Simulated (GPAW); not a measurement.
Planning a run of GPAW 26.7.0 on GeSe. The input:

```python
import json
import numpy as np
from gpaw.mpi import world
from ase import Atoms
from gpaw import GPAW, PW, FermiDirac

atoms = Atoms(['Ge', 'Ge', 'Se', 'Se'],
    cell=[[3.8200000000, 0.0000000000, 0.0000000000],
      [0.0000000000, 4.3800000000, 0.0000000000],
      [0.0000000000, 0.0000000000, 13.8000000000]],
    scaled_positions=[[0.7500000000, 0.6060000000, 0.3991369565],
      [0.2500000000, 0.1060000000, 0.6008630435],
      [0.7500000000, 0.4970000000, 0.5797521739],
      [0.2500000000, 0.9970000000, 0.4202478261]],
    pbc=(True, True, False))
calc = GPAW(mode=PW(450),
    xc='LDA',
    kpts={'size': (10, 8, 1), 'gamma': True},
    occupations=FermiDirac(0.001),
    nbands=-8,
    convergence={'density': 1e-6, 'bands': -3},
    maxiter=100,
    txt='gs.txt')
atoms.calc = calc
res = {'energy': atoms.get_potential_energy(), 'forces': atoms.get_forces(), 'stress': atoms.get_stress()}
kpts = calc.get_ibz_k_points()
res['kpts'] = kpts
res['eigenvalues'] = [calc.get_eigenvalues(kpt=k) for k in range(len(kpts))]
res['n_electrons'] = calc.get_number_of_electrons()
calc.write('gs.gpw')

if world.rank == 0:
    with open('result.json', 'w') as f:
        json.dump(res, f, default=lambda x: x.tolist())
```

The database entry behind the starting cell differs from later determinations by our own check (about 0.3 % short), so it need not match the best structure at ambient conditions.

```sh
mpirun -n 4 gpaw python run.py
```

How long will it take on 4 MPI ranks of Arm Neoverse V2, shared host, and how much memory?

It took 16 s; on shared hardware allow 8.2 s to 33 s. Peak host memory was 0.84 GiB.

[Paths, hosts, dates, memory and timing lines, banners, echoed tables and standing remarks are left out of the program output.]

[Logs are printed without paths, hosts, clocks, repeated set-up lines and the standing remarks that a program may print on its own settings, such as how far it seeks lower states.]

[Runs of the session that timed out or met a known fault of the program may be left out.]

[Hosts, paths, dates, database ids (printed as entryN), source tags and the programs' standing remarks are cut or masked in the printed files.]
